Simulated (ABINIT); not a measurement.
## Quasiparticle gap of RbBr (Pm-3m) in ABINIT

Wanted: ground state, empty states, screening and self-energy for RbBr (Pm-3m).

Calculated with ABINIT 10.8.3; LDA and many-body steps on it, plane waves.

## 1. Starting point

Symmetry: Pm-3m, No. 221, cubic system. Conventional cell: a = 4.126 Å, b = 4.126 Å, c = 4.126 Å, α = 90.00°, β = 90.00°, γ = 90.00°. Rb has 8 Br at 3.57 Å nearest. Nearest to Br lie 8 Rb at 3.57 Å. Farther neighbours and most contacts between anions are not listed.

Structure file:

```cif
data_structure
_symmetry_space_group_name_H-M 'P 1'
_symmetry_Int_Tables_number 1
_cell_length_a 4.1261
_cell_length_b 4.1261
_cell_length_c 4.1261
_cell_angle_alpha 90.000
_cell_angle_beta 90.000
_cell_angle_gamma 90.000
_cell_volume 70.24
loop_
_atom_site_label
_atom_site_type_symbol
_atom_site_fract_x
_atom_site_fract_y
_atom_site_fract_z
_atom_site_occupancy
Rb1 Rb 0.00000 0.00000 0.00000 1
Br2 Br 0.50000 0.50000 0.50000 1
```

The cell and positions are those that the Materials Project relaxed with its own functionals (PBE, PBE+U or r2SCAN), kept fixed. This is not the form that RbBr usually takes at ambient conditions.

## 2. Ground state

This step: ABINIT 10.8.3; DFT, LDA, plane waves, norm-conserving pseudopotentials.

The ground-state density comes first.

run.abi reads:

```
acell 3*1.0 Angstrom
rprim 
  4.126077300000 0.000000000000 0.000000000000
  0.000000000000 4.126077300000 0.000000000000
  0.000000000000 0.000000000000 4.126077300000
ntypat 2
znucl 37 35
natom 2
typat 1 2
xred 
  0.000000000000 0.000000000000 0.000000000000
  0.500000000000 0.500000000000 0.500000000000
pp_dirpath "pseudos"
pseudos "Rb.upf, Br.upf"
ecut 18
ngkpt 6 6 6
nshiftk 1
shiftk 0 0 0
kptopt 1
chksymbreak 0
nband 13
occopt 1
tolvrs 1e-10
nstep 60
prtwf 0
optforces 0
optstress 0
indata_prefix "in"
outdata_prefix "out"
tmpdata_prefix "tmp"
```

Run with:

```bash
OMP_NUM_THREADS=1 mpirun -n 4 abinit run.abi > log
```

Numbers of over 12 decimals in the logs are rounded to 6 here.

The log of the run:

```text
.Version 10.8.3 of ABINIT. v10.8.2 released Aug 2026.

 Symmetries : space group Pm -3 m (#221); Bravais cP (primitive cubic)
================================================================================
 Values of the parameters that define the memory need of the present run
     intxc =       0    ionmov =       0      iscf =       7    lmnmax =       6
     lnmax =       6     mgfft =      30  mpssoang =       3    mqgrid =    3001
     natom =       2  nloc_mem =       1    nspden =       1   nspinor =       1
    nsppol =       1      nsym =      48    n1xccc =    2501    ntypat =       2
    occopt =       1   xclevel =       1
-    mband =          13        mffmem =           1         mkmem =           5
       mpw =        1755          nfft =       27000          nkpt =          20
================================================================================
  Rough estimation (10% accuracy) of disk space for files :
================================================================================

--------------------------------------------------------------------------------
------------- Echo of variables that govern the present computation ------------
--------------------------------------------------------------------------------
 -outvars: echo values of preprocessed input variables --------
            acell      1.8897261259E+00  1.8897261259E+00  1.8897261259E+00 Bohr

      chksymbreak           0
             ecut      1.80000000E+01 Hartree
-          fftalg         312

              ixc       -1012
              kpt      0.00000000E+00  0.00000000E+00  0.00000000E+00
                       1.66666667E-01  0.00000000E+00  0.00000000E+00
                       3.33333333E-01  0.00000000E+00  0.00000000E+00
                       5.00000000E-01  0.00000000E+00  0.00000000E+00
                       1.66666667E-01  1.66666667E-01  0.00000000E+00
                       3.33333333E-01  1.66666667E-01  0.00000000E+00
                       5.00000000E-01  1.66666667E-01  0.00000000E+00
                       3.33333333E-01  3.33333333E-01  0.00000000E+00
                       5.00000000E-01  3.33333333E-01  0.00000000E+00
   [... 9 further rows ...]
                       5.00000000E-01  5.00000000E-01  3.33333333E-01
                       5.00000000E-01  5.00000000E-01  5.00000000E-01
         kptrlatt        6    0    0      0    6    0      0    0    6
          kptrlen      4.67829364E+01
P           mkmem           5
            natom           2
            nband          13
            ngfft          30      30      30
             nkpt          20
            nstep          60
             nsym          48
           ntypat           2
              occ      2.000000  2.000000  2.000000  2.000000  2.000000  2.000000
                       2.000000  2.000000  0.000000  0.000000  0.000000  0.000000
                       0.000000
        optforces           0
        optstress           0
            prtwf           0
            rprim      4.1260773000E+00  0.0000000000E+00  0.0000000000E+00
[...]
spgroup         221

           tolvrs      1.00000000E-10

             xred      0.0000000000E+00  0.0000000000E+00  0.0000000000E+00
[...]
znucl       37.00000   35.00000

================================================================================

 chkinp: Checking input parameters for consistency.

================================================================================
== DATASET  1 ==================================================================
-   mpi_nproc: 4, omp_nthreads: 1 (-1 if OMP is not activated)

--- !DatasetInfo
iteration_state: {dtset: 1, }
dimensions: {natom: 2, nkpt: 20, mband: 13, nsppol: 1, nspinor: 1, nspden: 1, mpw: 1755, }
cutoff_energies: {ecut:  18.0, pawecutdg:  -1.0, }
electrons: {nelect:   1.60000000E+01, charge:   0.00000000E+00, occopt:   1.00000000E+00, tsmear:   1.00000000E-02, }

 Real(R)+Recip(G) space primitive vectors, cartesian coordinates (Bohr,Bohr^-1):
 R(1)=  7.7971561  0.0000000  0.0000000  G(1)=  0.1282519  0.0000000  0.0000000
 R(2)=  0.0000000  7.7971561  0.0000000  G(2)=  0.0000000  0.1282519  0.0000000
 R(3)=  0.0000000  0.0000000  7.7971561  G(3)=  0.0000000  0.0000000  0.1282519
 Unit cell volume ucvol=  4.7403312E+02 bohr^3
 Angles (23,13,12)=  9.00000000E+01  9.00000000E+01  9.00000000E+01 degrees

 getcut: wavevector=  0.0000  0.0000  0.0000  ngfft=  30  30  30
         ecut(hartree)=     18.000   => boxcut(ratio)=   2.01458

--- Pseudopotential description ------------------------------------------------
- Rb Generated using ONCVPSP code by D. R. Hamann
- 37.00000   9.00000  180309                  znucl, zion, pspdat
12 -1012 2 -1 2226                            pspcod,pspxc,lmax,lloc,mmax
     nproj     2     2     2
  pspatm : epsatm=   34.43095479
         --- l  ekb(1:nproj) -->
[...]
pspatm: atomic psp has been read  and splines computed

- Br Generated using ONCVPSP code by D. R. Hamann
- 35.00000   7.00000  180309                  znucl, zion, pspdat
12 -1012 2 -1 1084                            pspcod,pspxc,lmax,lloc,mmax
     nproj     2     2     2
  pspatm : epsatm=   10.24179696
         --- l  ekb(1:nproj) -->
[...]
2    2.423121    0.400160
 pspatm: atomic psp has been read  and splines computed

   7.14764028E+02                                ecore*ucvol(ha*bohr**3)
--------------------------------------------------------------------------------

_setup2: Arith. and geom. avg. npw (full set) are    1728.764    1728.734

================================================================================

--- !BeginCycle
iteration_state: {dtset: 1, }
solver: {iscf: 7, nstep: 60, nline: 4, wfoptalg: 0, }
tolerances: {tolvrs: 1.00E-10, }

     iter   Etot(hartree)      deltaE(h)  residm     vres2
 ETOT  1  -43.000826602165    -4.300E+01 4.606E-02 3.148E+01
 ETOT  2  -43.016388675466    -1.556E-02 9.490E-03 6.077E-01
 ETOT  3  -43.016577106660    -1.884E-04 2.394E-03 2.593E-01
 ETOT  4  -43.016624813757    -4.771E-05 1.603E-03 2.471E-03
 ETOT  5  -43.016625107986    -2.942E-07 9.042E-04 1.946E-05
 ETOT  6  -43.016625113833    -5.846E-09 4.504E-04 8.370E-07
 ETOT  7  -43.016625113956    -1.228E-10 6.626E-04 7.684E-09
 ETOT  8  -43.016625113956    -5.187E-13 2.783E-04 1.821E-10
 ETOT  9  -43.016625113957    -5.045E-13 3.627E-04 1.343E-12

 At SCF step    9       vres2   =  1.34E-12 < tolvrs=  1.00E-10 =>converged.

--- !ResultsGS
iteration_state: {dtset: 1, }
comment   : Summary of ground state results
lattice_vectors:
- [  7.7971561,   0.0000000,   0.0000000, ]
- [  0.0000000,   7.7971561,   0.0000000, ]
- [  0.0000000,   0.0000000,   7.7971561, ]
lattice_lengths: [   7.79716,    7.79716,    7.79716, ]
lattice_angles: [ 90.000,  90.000,  90.000, ] # degrees, (23, 13, 12)
lattice_volume:   4.7403312E+02
convergence: {deltae: -5.045E-13, res2:  1.343E-12, residm:  3.627E-04, diffor:  0.000E+00, }
etotal    :  -4.30166251E+01
entropy   :   0.00000000E+00
fermie    :  -2.27857839E-03
cartesian_stress_tensor: null
pressure_GPa: null
xred      :
- [  0.0000E+00,   0.0000E+00,   0.0000E+00, Rb]
- [  5.0000E-01,   5.0000E-01,   5.0000E-01, Br]
cartesian_forces: null
force_length_stats: {min: null, max: null, mean: null, }

 Integrated electronic density in atomic spheres:
 ------------------------------------------------
 Atom  Sphere_radius  Integrated_density
    1        2.00000          6.03464339
    2        2.00000          4.25949508
================================================================================

 ----iterations are completed or convergence reached----

 Mean square residual over all n,k,spin=   52.335E-07; max=  36.265E-05
 reduced coordinates (array xred) for    2 atoms
       0.000000000000      0.000000000000      0.000000000000
       0.500000000000      0.500000000000      0.500000000000
 rms dE/dt=  0.0000E+00; max dE/dt=  0.0000E+00; dE/dt below (all hartree)
    1       0.000000000000      0.000000000000      0.000000000000
    2       0.000000000000      0.000000000000      0.000000000000

 cartesian coordinates (angstrom) at end:
    1      0.000000     0.000000     0.000000
    2      2.063039     2.063039     2.063039
 length scales=  1.889726125908  1.889726125908  1.889726125908 bohr
              =  1.000000000000  1.000000000000  1.000000000000 angstroms
 prteigrs : about to open file out_EIG
 Fermi (or HOMO) energy (hartree) =  -0.00228   Average Vxc (hartree)=  -0.31587
 Eigenvalues (hartree) for nkpt=  20  k points:
 kpt#   1, nband= 13, wtk=  0.00463, kpt=  0.0000  0.0000  0.0000 (reduced coord)
  -0.92222   -0.46889   -0.33326   -0.33326   -0.33326   -0.00811   -0.00811   -0.00811
   0.13270    0.19317    0.19317    0.35873    0.35873
 prteigrs : prtvol=0 or 1, do not print more k-points.

--- !EnergyTerms
iteration_state     : {dtset: 1, }
comment             : Components of total free energy in Hartree
kinetic             :  1.16602169788185E+01
hartree             :  6.12902229057368E+00
xc                  : -1.22222242491297E+01
Ewald energy        : -3.01323072321260E+01
psp_core            :  1.50783564460506E+00
local_psp           : -2.10652172677497E+01
non_local_psp       :  1.10604872105150E+00
total_energy        : -4.30166251139567E+01
total_energy_eV     : -1.17054200097444E+03
band_energy         : -4.98226988850053E+00

== END DATASET(S) ==============================================================
================================================================================

 -outvars: echo values of variables after computation  --------
           etotal     -4.3016625114E+01
            nband          13
             nkpt          20
          spgroup         221
 [... the other variables as echoed above ...]

 Calculation completed.
```

Run time: 5.5 s. Hardware: 4 MPI ranks of Arm Neoverse V1, shared host; peak memory 0.24 GiB; 22 s of CPU time.

Numbers from this step:

| Item | Value |
| --- | --- |
| total energy | -1170.5420 eV |
| gap | 3.673 eV |
| k of the valence top | 0.5, 0.5, 0 |
| k of the conduction bottom | 0, 0, 0 |
| least direct gap | 3.832 eV |

The gap is indirect, with the least direct gap 0.16 eV higher.

(Part 1 of 3 ends here.)

[Paths, hosts, dates, memory and timing lines, banners, echoed tables and standing remarks are left out of the program output.]

[Logs are printed without paths, hosts, clocks, repeated set-up lines and the standing remarks that a program may print on its own settings, such as how far it seeks lower states.]

[Runs of the session that timed out or met a known fault of the program may be left out.]

[Hosts, paths, dates, database ids (printed as entryN), source tags and the programs' standing remarks are cut or masked in the printed files.]

[G0W0 gaps are taken among the corrected bands and points alone; a level outside them can change the order at an edge.]

[Where the unnamed code stands beside ABINIT at settings called matched, ABINIT's density can come from a denser mesh and the files from another edition; pairs whose starting gaps differed by over 0.03 eV were left out, so agreement reads better than it is.]
